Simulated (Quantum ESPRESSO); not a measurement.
# Monolayer T-MgI2, strain +1 %: surface electronic structure, part 3 of 3

Wanted: the bands by layer, the work function or ionisation potential, and valence spectra of monolayer T-MgI2, strain +1 %. Spin–orbit coupling is left out of the bands unless a step names it.

Quantum ESPRESSO 7.5; DFT, PBEsol, plane waves, ultrasoft GBRV pseudopotentials, scalar-relativistic.

So far, gap on the k-mesh (eV): step 2 (relaxation) 3.67.

**5. Bands by layer**

The bands are solved at chosen points on the fixed potential, and their plane-wave coefficients give each state's share by layer.

Input file bands.in:

```
&control
  calculation = 'bands'
  prefix = 'pes'
  outdir = './tmp'
  pseudo_dir = './pp'
  verbosity = 'high'
/
&system
  ibrav = 0
  nat = 3
  ntyp = 2
  ecutwfc = 40.0
  ecutrho = 200.0
  occupations = 'smearing'
  nbnd = 20
  smearing = 'fd'
  degauss = 0.00147
/
&electrons
  conv_thr = 1.8e-08
  mixing_beta = 0.3
  electron_maxstep = 120
  mixing_mode = 'local-TF'
  diago_full_acc = .true.
/
ATOMIC_SPECIES
I 126.9045 i_pbesol_v1.uspp.F.UPF
Mg 24.3050 mg_pbesol_v1.4.uspp.F.UPF
CELL_PARAMETERS angstrom
 4.181400080 0.000000000 0.000000000
 -2.090700040 3.621197000 0.000000000
 0.000000000 0.000000000 18.439999430
ATOMIC_POSITIONS crystal
I 0.333333330 0.666666670 0.588912360
Mg 0.000000000 0.000000000 0.500000000
I 0.666666670 0.333333330 0.411087640
K_POINTS crystal
48
 0.33333333 0.33333333 0.00000000 1
 0.31666667 0.31666667 0.00000000 1
 0.30000000 0.30000000 0.00000000 1
 0.28333333 0.28333333 0.00000000 1
 0.26666667 0.26666667 0.00000000 1
 0.25000000 0.25000000 0.00000000 1
 ! [... 40 more points ...]
 0.36666667 0.26666667 0.00000000 1
 0.35000000 0.30000000 0.00000000 1
```

The run is started by

```
OMP_NUM_THREADS=1 mpirun -n 8 pw.x -nk 8 -in bands.in > bands.out
```

What it wrote:

```text
[banner, memory and clock lines left out]
Program PWSCF v.7.5 starts

          URL

     Atomic positions and unit cell read from directory:
     ./tmp/pes.save/

     Message from routine setup:
     using ibrav=0 with symmetry is DISCOURAGED, use correct ibrav instead

     G-vector sticks info

     bravais-lattice index     =            0
     lattice parameter (alat)  =       7.9017  a.u.
     unit-cell volume          =    1884.2190 (a.u.)^3
     number of atoms/cell      =            3
     number of atomic types    =            2
     number of electrons       =        24.00
     number of Kohn-Sham states=           20
     kinetic-energy cutoff     =      40.0000  Ry
     charge density cutoff     =     200.0000  Ry
     Exchange-correlation= SLA  PW   PSX  PSC
                           (   1   4  10   8   0   0   0)

     celldm(1)=   7.901701  celldm(2)=   0.000000  celldm(3)=   0.000000
     celldm(4)=   0.000000  celldm(5)=   0.000000  celldm(6)=   0.000000

     crystal axes: (cart. coord. in units of alat)
               a(1) = (   1.000000   0.000000   0.000000 )
               a(2) = (  -0.500000   0.866025   0.000000 )
               a(3) = (   0.000000   0.000000   4.410006 )

     reciprocal axes: (cart. coord. in units 2 pi/alat)
               b(1) = (  1.000000  0.577351 -0.000000 )
               b(2) = (  0.000000  1.154701  0.000000 )
               b(3) = (  0.000000 -0.000000  0.226757 )

     PseudoPot. # 1 for I  read from file:
     ./pp/i_pbesol_v1.uspp.F.UPF
     Pseudo is Ultrasoft + core correction, Zval =  7.0
     Generated by new atomic code, or converted to UPF format
     Using radial grid of  893 points,  6 beta functions with:
                l(1) =   0
                l(2) =   0
                l(3) =   1
                l(4) =   1
                l(5) =   2
                l(6) =   2
     Q(r) pseudized with  8 coefficients,  rinner =    1.500   1.500   1.500
                                                       1.500   1.500

     PseudoPot. # 2 for Mg read from file:
     ./pp/mg_pbesol_v1.4.uspp.F.UPF
     Pseudo is Ultrasoft, Zval = 10.0
     Generated by new atomic code, or converted to UPF format
     Using radial grid of  821 points,  7 beta functions with:
                l(1) =   0
                l(2) =   0
                l(3) =   0
                l(4) =   1
                l(5) =   1
                l(6) =   2
                l(7) =   2
     Q(r) pseudized with  8 coefficients,  rinner =    1.200   1.200   1.200
                                                       1.200   1.200

     atomic species   valence    mass     pseudopotential
     I                 7.00   126.90450     I ( 1.00)
     Mg               10.00    24.30500     Mg( 1.00)

     12 Sym. Ops., with inversion, found

                                    s                        frac. trans.

      isym =  1     identity

 cryst.   s( 1) = (     1          0          0      )
                  (     0          1          0      )
                  (     0          0          1      )

 cart.    s( 1) = (  1.0000000  0.0000000  0.0000000 )
                  (  0.0000000  1.0000000  0.0000000 )
                  (  0.0000000  0.0000000  1.0000000 )

      isym =  2     180 deg rotation - cart. axis [1,0,0]

 cryst.   s( 2) = (     1          0          0      )
                  (    -1         -1          0      )
                  (     0          0         -1      )

 cart.    s( 2) = (  1.0000000  0.0000000  0.0000000 )
                  (  0.0000000 -1.0000000  0.0000000 )
                  (  0.0000000  0.0000000 -1.0000000 )

      isym =  3     120 deg rotation - cryst. axis [0,0,1]

 cryst.   s( 3) = (     0          1          0      )
                  (    -1         -1          0      )
                  (     0          0          1      )

 cart.    s( 3) = ( -0.5000000 -0.8660258  0.0000000 )
[...]
isym =  4     120 deg rotation - cryst. axis [0,0,-1]

 cryst.   s( 4) = (    -1         -1          0      )
[...]
cart.    s( 4) = ( -0.5000000  0.8660258  0.0000000 )
[...]
isym =  5     180 deg rotation - cryst. axis [0,1,0]

 cryst.   s( 5) = (    -1         -1          0      )
[...]
cart.    s( 5) = ( -0.5000000 -0.8660258  0.0000000 )
[...]
isym =  6     180 deg rotation - cryst. axis [1,1,0]

 cryst.   s( 6) = (     0          1          0      )
[...]
cart.    s( 6) = ( -0.5000000  0.8660258  0.0000000 )
[...]
isym =  7     inversion

 cryst.   s( 7) = (    -1          0          0      )
[...]
cart.    s( 7) = ( -1.0000000  0.0000000  0.0000000 )
[...]
isym =  8     inv. 180 deg rotation - cart. axis [1,0,0]

 cryst.   s( 8) = (    -1          0          0      )
[...]
cart.    s( 8) = ( -1.0000000  0.0000000  0.0000000 )
[...]
isym =  9     inv. 120 deg rotation - cryst. axis [0,0,1]

 cryst.   s( 9) = (     0         -1          0      )
[...]
cart.    s( 9) = (  0.5000000  0.8660258  0.0000000 )
[...]
isym = 10     inv. 120 deg rotation - cryst. axis [0,0,-1]

 cryst.   s(10) = (     1          1          0      )
[...]
3        I      tau(   3) = (   0.5000000   0.2886750   1.8128990  )

   Crystallographic axes

     site n.     atom                  positions (cryst. coord.)
         1        I      tau(   1) = (  0.3333333  0.6666667  0.5889124  )
         2        Mg     tau(   2) = (  0.0000000  0.0000000  0.5000000  )
         3        I      tau(   3) = (  0.6666667  0.3333333  0.4110876  )

     number of k points=    48  Fermi-Dirac smearing, width (Ry)=  0.0015
                       cart. coord. in units 2pi/alat
        k(    1) = (   0.3333333   0.5773505   0.0000000), wk =   0.0416667
        k(    2) = (   0.3166667   0.5484830   0.0000000), wk =   0.0416667
        k(    3) = (   0.3000000   0.5196155   0.0000000), wk =   0.0416667
        k(    4) = (   0.2833333   0.4907480   0.0000000), wk =   0.0416667
        k(    5) = (   0.2666667   0.4618804   0.0000000), wk =   0.0416667
        k(    6) = (   0.2500000   0.4330129   0.0000000), wk =   0.0416667
        k(    7) = (   0.2333333   0.4041454   0.0000000), wk =   0.0416667
        k(    8) = (   0.2166667   0.3752779   0.0000000), wk =   0.0416667
        k(    9) = (   0.2000000   0.3464103   0.0000000), wk =   0.0416667
        k(   10) = (   0.1833333   0.3175428   0.0000000), wk =   0.0416667
[...]
cryst. coord.
[...]
k(   44) = (   0.4166667   0.1666667   0.0000000), wk =   0.0416667
        k(   45) = (   0.4000000   0.2000000   0.0000000), wk =   0.0416667
        k(   46) = (   0.3833333   0.2333333   0.0000000), wk =   0.0416667
        k(   47) = (   0.3666667   0.2666667   0.0000000), wk =   0.0416667
        k(   48) = (   0.3500000   0.3000000   0.0000000), wk =   0.0416667

     Dense  grid:    89947 G-vectors     FFT dimensions: (  36,  36, 160)

     Smooth grid:    64389 G-vectors     FFT dimensions: (  32,  32, 144)

     Dynamical RAM for                 wfc:       2.46 MB

     Dynamical RAM for     wfc (w. buffer):       2.46 MB

     Dynamical RAM for           str. fact:       2.74 MB

     Dynamical RAM for           local pot:       0.00 MB

     Dynamical RAM for          nlocal pot:       6.76 MB

     Dynamical RAM for                qrad:       3.03 MB

     Dynamical RAM for          rho,v,vnew:       8.86 MB

     Dynamical RAM for           G-vectors:       5.64 MB

     Dynamical RAM for          h,s,v(r/c):       0.07 MB

     Dynamical RAM for          <psi|beta>:       0.02 MB

     Dynamical RAM for                 psi:       4.91 MB

     Dynamical RAM for                hpsi:       4.91 MB

     Dynamical RAM for                spsi:       4.91 MB

     Dynamical RAM for      wfcinit/wfcrot:       4.92 MB

     Dynamical RAM for           addusdens:      36.71 MB

     Check: negative core charge=   -0.000002

     The potential is recalculated from file :
     ./tmp/pes.save/charge-density

     negative rho (up, down):  8.006E-05 0.000E+00
     Starting wfcs are   13 randomized atomic wfcs +    7 random wfcs

     Band Structure Calculation
     Davidson diagonalization with overlap

     Computing kpt #:     1  of     6 on this pool

     Computing kpt #:     2  of     6 on this pool

     Computing kpt #:     3  of     6 on this pool

     Computing kpt #:     4  of     6 on this pool

     Computing kpt #:     5  of     6 on this pool

     Computing kpt #:     6  of     6 on this pool

     ethr =  7.50E-11,  avg # of iterations = 54.9

     End of band structure calculation

          k = 0.3333 0.5774 0.0000 (  8094 PWs)   bands (ev):

   -77.7291 -44.6832 -44.6824 -44.6824 -14.0781 -14.0781  -6.1372  -5.4394
    -5.4394  -4.8737  -3.6844  -3.6844   1.5535   3.5876   3.5876   4.8772
     5.2137   5.3247   5.3247   5.5699

          k = 0.3167 0.5485 0.0000 (  8100 PWs)   bands (ev):

   -77.7291 -44.6832 -44.6824 -44.6823 -14.0976 -14.0630  -6.1466  -5.4573
    -5.4123  -4.8420  -3.7353  -3.6353   1.5530   3.5099   3.6625   4.7786
     5.1221   5.2672   5.3975   5.5856

          k = 0.3000 0.5196 0.0000 (  8086 PWs)   bands (ev):

   -77.7291 -44.6832 -44.6824 -44.6823 -14.1235 -14.0514  -6.1639  -5.4935
    -5.3446  -4.7605  -3.7912  -3.5848   1.5559   3.4158   3.7495   4.6217
     4.9423   5.2135   5.3277   5.5895

          k = 0.2833 0.4907 0.0000 (  8086 PWs)   bands (ev):

   -77.7291 -44.6832 -44.6825 -44.6822 -14.1558 -14.0440  -6.1744  -5.5260
    -5.2533  -4.6492  -3.8482  -3.5354   1.5666   3.3193   3.8334   4.4760
     4.7566   5.0927   5.1578   5.6009

          k = 0.2667 0.4619 0.0000 (  8064 PWs)   bands (ev):

   -77.7291 -44.6832 -44.6825 -44.6822 -14.1946 -14.0415  -6.1693  -5.5414
    -5.1517  -4.5207  -3.9010  -3.4893   1.5863   3.2306   3.8932   4.3556
     4.5816   4.9212   4.9730   5.5735

          k = 0.2500 0.4330 0.0000 (  8070 PWs)   bands (ev):

[...]
4.4219   4.7318   4.8203   5.4500

          k = 0.2333 0.4041 0.0000 (  8066 PWs)   bands (ev):

[...]
4.2744   4.5485   4.7031   5.2674

          k = 0.2167 0.3753 0.0000 (  8056 PWs)   bands (ev):

[...]
4.1581   4.3943   4.5798   5.0730

          k = 0.2000 0.3464 0.0000 (  8048 PWs)   bands (ev):

[...]
4.1817   4.2886   4.4335   4.8887

          k = 0.1833 0.3175 0.0000 (  8048 PWs)   bands (ev):

[...]
4.1790   4.2296   4.3412   4.7256

[...]
k = 0.4167 0.4330 0.0000 (  8070 PWs)   bands (ev):

[...]
4.0417   5.6301   5.6723   5.9891

          k = 0.4000 0.4619 0.0000 (  8078 PWs)   bands (ev):

[...]
4.2576   5.6471   5.7315   5.8191

          k = 0.3833 0.4907 0.0000 (  8076 PWs)   bands (ev):

[...]
-5.1957  -4.6393  -3.7861  -3.5826   1.4818   3.5323   3.5910   3.9719
     4.5477   5.6056   5.6360   5.7651

          k = 0.3667 0.5196 0.0000 (  8088 PWs)   bands (ev):

   -77.7291 -44.6832 -44.6824 -44.6822 -14.1151 -14.0556  -6.1872  -5.5081
    -5.3259  -4.7540  -3.7648  -3.6070   1.5301   3.5188   3.6383   4.3425
     4.8593   5.4847   5.4922   5.7296

          k = 0.3500 0.5485 0.0000 (  8090 PWs)   bands (ev):

   -77.7291 -44.6832 -44.6824 -44.6823 -14.0958 -14.0643  -6.1500  -5.4581
    -5.4110  -4.8407  -3.7289  -3.6412   1.5497   3.5369   3.6343   4.7046
     5.1164   5.3526   5.3869   5.6308

     XML data file, pseudopotentials, collected wavefunctions

                                        0.00s GPU  (     345 calls)
```

It took 15 s on 8 MPI ranks of Arm Neoverse V1, shared host; 2 min of CPU time.

A(k,E), total over k along the path and E. Zero: valence-band maximum.

Values in eV⁻¹, 12 rows by 16 columns, each cell a mean:
```
1.01 0.90 1.20 2.05 2.55 2.45 2.49 2.47 2.31 1.83 1.30 1.13 1.18 1.56 1.51 1.05
0.60 0.65 0.76 0.88 1.09 1.27 1.07 1.16 1.38 1.10 0.74 0.76 0.79 0.43 0.42 0.59
0.30 0.26 0.20 0.16 0.18 0.54 0.86 0.75 0.31 0.38 0.73 0.76 0.75 0.76 0.54 0.31
0.05 0.05 0.05 0.06 0.07 0.10 0.13 0.11 0.08 0.08 0.09 0.13 0.16 0.11 0.07 0.05
0.05 0.05 0.06 0.07 0.09 0.11 0.13 0.12 0.10 0.08 0.08 0.08 0.08 0.07 0.06 0.05
0.13 0.15 0.18 0.24 0.36 0.62 0.93 0.77 0.51 0.35 0.26 0.22 0.20 0.17 0.15 0.13
1.47 1.46 1.75 2.16 2.53 3.17 3.06 3.16 2.89 2.33 2.02 1.86 1.83 1.69 1.53 1.48
1.23 1.54 1.56 1.56 1.33 0.47 0.27 0.32 0.85 1.39 1.31 1.38 1.41 1.56 1.56 1.23
1.99 1.68 1.45 1.06 0.82 0.77 0.75 0.75 0.79 0.97 1.35 1.14 0.98 1.04 1.41 1.98
0.33 0.33 0.22 0.14 0.12 0.13 0.14 0.13 0.12 0.13 0.23 0.55 0.73 0.69 0.51 0.34
0.06 0.06 0.05 0.04 0.04 0.04 0.04 0.04 0.04 0.04 0.05 0.06 0.07 0.07 0.06 0.06
0.03 0.03 0.02 0.02 0.02 0.02 0.02 0.02 0.02 0.02 0.02 0.03 0.03 0.03 0.03 0.03
```
Columns: k along the path (Å⁻¹) from 0 to 2.37; rows upwards: E (eV) from -6.54 to 6.62.

A(k,E), top over k along the path and E. Zero: valence-band maximum.

Ten even steps from '0' (0.00 eV⁻¹) to '9' (1.41 eV⁻¹), each cell a mean:
```
322223443334444344321111124433
000112245433233332223333431000
000000111221112221111111100000
111111111222222211100000001111
000000000001211000011111111000
000000000000000000000001000000
000000000000000000000000000000
000000000000000000000000000000
000000000000000000000000000000
000000000000000000000000000000
000000001123332111100000000000
222223457799999765544443332222
444455544543234555444444444444
223332343100000123333334444322
443333320000000002211100012344
433322221111111112222222222334
222211000000100000012222222222
000000000000000000000001100000
000000000000000000000000000000
000000000000000000000000000000
000000000000000000000000000000
000000000000000000000000000000
```
Columns: k along the path (Å⁻¹) from 0 to 2.37; rows upwards: E (eV) from -6.54 to 6.62.

A(k,E), middle over k along the path and E. Zero: valence-band maximum.

Values in eV⁻¹, 12 rows by 16 columns, each cell a mean:
```
0.26 0.23 0.28 0.36 0.34 0.31 0.34 0.32 0.27 0.23 0.22 0.21 0.19 0.26 0.33 0.27
0.18 0.19 0.22 0.22 0.21 0.17 0.13 0.14 0.22 0.21 0.13 0.13 0.11 0.07 0.11 0.17
0.09 0.08 0.05 0.04 0.03 0.08 0.12 0.11 0.05 0.09 0.19 0.20 0.18 0.18 0.14 0.09
0.01 0.01 0.01 0.01 0.01 0.01 0.02 0.01 0.01 0.01 0.02 0.03 0.03 0.02 0.01 0.01
0.01 0.01 0.01 0.01 0.01 0.01 0.01 0.01 0.01 0.01 0.01 0.01 0.01 0.01 0.01 0.01
0.02 0.02 0.02 0.02 0.03 0.04 0.06 0.05 0.03 0.03 0.02 0.02 0.02 0.02 0.02 0.02
0.15 0.14 0.16 0.17 0.20 0.26 0.25 0.26 0.24 0.20 0.19 0.19 0.16 0.14 0.14 0.15
0.09 0.16 0.21 0.20 0.15 0.06 0.03 0.04 0.10 0.15 0.15 0.19 0.17 0.19 0.16 0.09
0.27 0.24 0.24 0.22 0.21 0.21 0.21 0.21 0.21 0.22 0.24 0.17 0.12 0.13 0.18 0.27
0.04 0.05 0.04 0.03 0.03 0.03 0.03 0.03 0.03 0.03 0.04 0.09 0.10 0.10 0.07 0.05
0.01 0.01 0.01 0.01 0.01 0.01 0.01 0.01 0.01 0.01 0.01 0.01 0.01 0.01 0.01 0.01
0.00 0.00 0.00 0.00 0.00 0.00 0.00 0.00 0.00 0.00 0.00 0.00 0.00 0.00 0.00 0.00
```
Columns: k along the path (Å⁻¹) from 0 to 2.37; rows upwards: E (eV) from -6.54 to 6.62.

Peaks of A(k,E) at the labelled points: for each region the eleven nearest the zero at most, each over 6 % of that point's highest, and the highest may be left out; weight and spread sum the levels within three half widths or 0.3 eV, so near peaks share levels. Peaks of the spectral function, the first 40 of 53 rows:

| point | weight on | E (eV) | A (1/eV) | weight near the peak | rms spread of levels (eV) |
| --- | --- | --- | --- | --- | --- |
| K | total | -3.12 | 1.898 | 1 | 0 |
| K | total | -2.42 | 3.522 | 3 | 0.267 |
| K | total | -1.88 | 2.081 | 3 | 0.267 |
| K | total | -0.68 | 3.279 | 2 | 0 |
| K | total | 4.56 | 1.631 | 1 | 0 |
| K | total | 6.6 | 3.204 | 2 | 0 |
| K | top | -3.12 | 0.521 | 0.269 | 0 |
| K | top | -2.42 | 1.039 | 0.952 | 0.276 |
| K | top | -1.88 | 0.73 | 0.952 | 0.276 |
| K | top | -0.68 | 1.048 | 0.639 | 0 |
| K | top | 4.56 | 0.411 | 0.251 | 0 |
| K | top | 6.6 | 0.865 | 0.54 | 0 |
| K | middle | -3.12 | 0.266 | 0.142 | 0 |
| K | middle | -2.42 | 0.493 | 0.314 | 0.139 |
| K | middle | -0.68 | 0.336 | 0.205 | 0 |
| K | middle | 4.56 | 0.493 | 0.304 | 0 |
| K | middle | 6.6 | 0.835 | 0.521 | 0 |
| Γ | total | -2.92 | 1.641 | 1 | 0 |
| Γ | total | -0.3 | 4.848 | 5 | 0.205 |
| Γ | total | -0.04 | 4.466 | 5 | 0.205 |
| Γ | total | 4.04 | 1.774 | 1 | 0 |
| Γ | total | 4.8 | 1.851 | 1 | 0 |
| Γ | total | 6.06 | 2.795 | 2 | 0.12 |
| Γ | top | -2.92 | 0.421 | 0.255 | 0 |
| Γ | top | -0.3 | 1.565 | 1.624 | 0.203 |
| Γ | top | -0.04 | 1.498 | 1.624 | 0.203 |
| Γ | top | 4.04 | 0.457 | 0.258 | 0 |
| Γ | top | 4.8 | 0.484 | 0.266 | 0 |
| Γ | top | 6.08 | 0.72 | 0.819 | 0.33 |
| Γ | middle | -2.92 | 0.479 | 0.298 | 0 |
| Γ | middle | -0.32 | 0.399 | 0.391 | 0.205 |
| Γ | middle | 4.04 | 0.261 | 0.15 | 0 |
| Γ | middle | 4.8 | 0.231 | 0.125 | 0 |
| M | total | -3.48 | 1.774 | 1 | 0 |
| M | total | -2.84 | 1.808 | 1 | 0 |
| M | total | -1.24 | 3.318 | 2 | 0.044 |
| M | total | -0.56 | 2.805 | 2 | 0.101 |
| M | total | 3.66 | 1.647 | 1 | 0 |
| M | total | 5.52 | 2.275 | 2 | 0.136 |
| M | total | 5.68 | 2.285 | 2 | 0.136 |

States with weight above 0.08 nearest the zero at K of the zone, within the window kept, -3.5 to 6.6 eV (levels that the program groups as degenerate share a row):

| E (eV) | weight, total | weight, top | weight, middle |
| --- | --- | --- | --- |
| -3.12 | 1.00 | 0.27 | 0.14 |
| -2.43 | 2.00 | 0.58 | 0.29 |
| -1.86 | 1.00 | 0.37 | 0.02 |
| -0.67 | 2.00 | 0.64 | 0.20 |
| 4.57 | 1.00 | 0.25 | 0.30 |
| 6.60 | 2.00 | 0.54 | 0.52 |

States with weight above 0.08 nearest the zero at Γ of the zone, within the window kept, -3.5 to 6.6 eV (levels that the program groups as degenerate share a row):

| E (eV) | weight, total | weight, top | weight, middle |
| --- | --- | --- | --- |
| -2.92 | 1.00 | 0.26 | 0.30 |
| -0.54 | 1.00 | 0.29 | 0.12 |
| -0.30 | 2.00 | 0.65 | 0.16 |
| 0.00 | 2.00 | 0.69 | 0.11 |
| 4.04 | 1.00 | 0.26 | 0.15 |
| 4.80 | 1.00 | 0.27 | 0.12 |
| 5.86 | 1.00 | 0.16 | 0.02 |
| 6.10 | 1.00 | 0.32 | 0.03 |

States with weight above 0.08 nearest the zero at M of the zone, within the window kept, -3.5 to 6.6 eV (levels that the program groups as degenerate share a row):

| E (eV) | weight, total | weight, top | weight, middle |
| --- | --- | --- | --- |
| -3.48 | 1.00 | 0.28 | 0.14 |
| -2.83 | 1.00 | 0.31 | 0.11 |
| -1.28 | 1.00 | 0.30 | 0.14 |
| -1.20 | 1.00 | 0.31 | 0.10 |
| -0.62 | 1.00 | 0.29 | 0.13 |
| -0.42 | 1.00 | 0.37 | 0.02 |
| 3.66 | 1.00 | 0.23 | 0.24 |
| 5.47 | 1.00 | 0.30 | 0.10 |
| 5.74 | 1.00 | 0.28 | 0.20 |

**6. Outcome**

```yaml
ionisation_potential: 6.50 eV
electron_affinity_kohn_sham: 2.84 eV
```

What this shows: The valence top of monolayer T-MgI2, strain +1 % lies 6.50 eV below the vacuum and the lowest empty level 2.84 eV. The gap on the path is indirect, from Γ to M. The strain counts from the parent's lattice, not from this functional's own. Spin–orbit coupling is left out, which matters for the heavy atoms here. The affinity uses the Kohn–Sham gap, which is too small, so the true affinity is lower and the true ionisation potential usually higher.

[Logs are printed without paths, hosts, clocks, repeated set-up lines and the standing remarks that a program may print on its own settings, such as how far it seeks lower states.]

[Hosts, paths, dates, database ids (printed as entryN), source tags and the programs' standing remarks are cut or masked in the printed files.]

[Maps of the electrostatic potential energy from the unnamed code leave out the sawtooth potential of an applied field or a dipole correction, so their vacuum need not be flat; work functions include it.]
